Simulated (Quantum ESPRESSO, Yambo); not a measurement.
Planning a run of Yambo 5.3.0 on Cs2InAgBr6 (Fm-3m). The input:

```
HF_and_locXC
gw0
dyson
ppa
em1d
rim_cut
RandQpts= 1000000
RandGvec= 1 RL
EXXRLvcs= 80 Ry
VXCRLvcs= 320 Ry
Chimod= "HARTREE"
% BndsRnXp
 1 | 171 |
%
NGsBlkXp= 4 Ry
% LongDrXp
 1 | 1 | 1 |
%
% GbndRnge
 1 | 110 |
%
DysSolver= "n"
ExtendOut
PPAPntXp= 27.21138 eV
% QPkrange
 1 | 1 | 79 | 82 |
%
GTermKind= "BG"
GTermEn= 40.81708 eV
```

```sh
OMP_NUM_THREADS=2 mpirun -n 16 yambo -F gw6.in -J gw6,gw1_W -C gw6 > gw6.log
```

The stored states that it reads are on a 4×4×4 mesh. It takes space group Fm-3m (No. 225, cubic). The conventional cell has a = 11.000 Å, b = 11.000 Å, c = 11.000 Å, α = 90.00°, β = 90.00°, γ = 90.00°. Nearest to Cs lie 12 Br at 3.89 Å. In has 6 Br at 2.68 Å nearest. Nearest to Ag lie 6 Br at 2.82 Å. Nearest to Br lie 1 In at 2.68 Å and 1 Ag at 2.82 Å and 4 Cs at 3.89 Å. Farther neighbours and most contacts between anions are not listed.

Q: Estimate wall time and host memory on 16 MPI ranks of Arm Neoverse V2, shared host.

It took 58 s; on shared hardware allow 29 s to 1.9 min. Peak host memory was 37 GiB.

The screening grows as filled bands × empty bands × pairs of k points, times the square of the screening basis for the matrix.

[Paths, hosts, dates, memory and timing lines, banners, echoed tables and standing remarks are left out of the program output.]

[Logs are printed without paths, hosts, clocks, repeated set-up lines and the standing remarks that a program may print on its own settings, such as how far it seeks lower states.]

[Runs of the session that timed out or met a known fault of the program may be left out.]

[Hosts, paths, dates, database ids (printed as entryN), source tags and the programs' standing remarks are cut or masked in the printed files.]

[This study's Quantum ESPRESSO runs used version 7.5.]
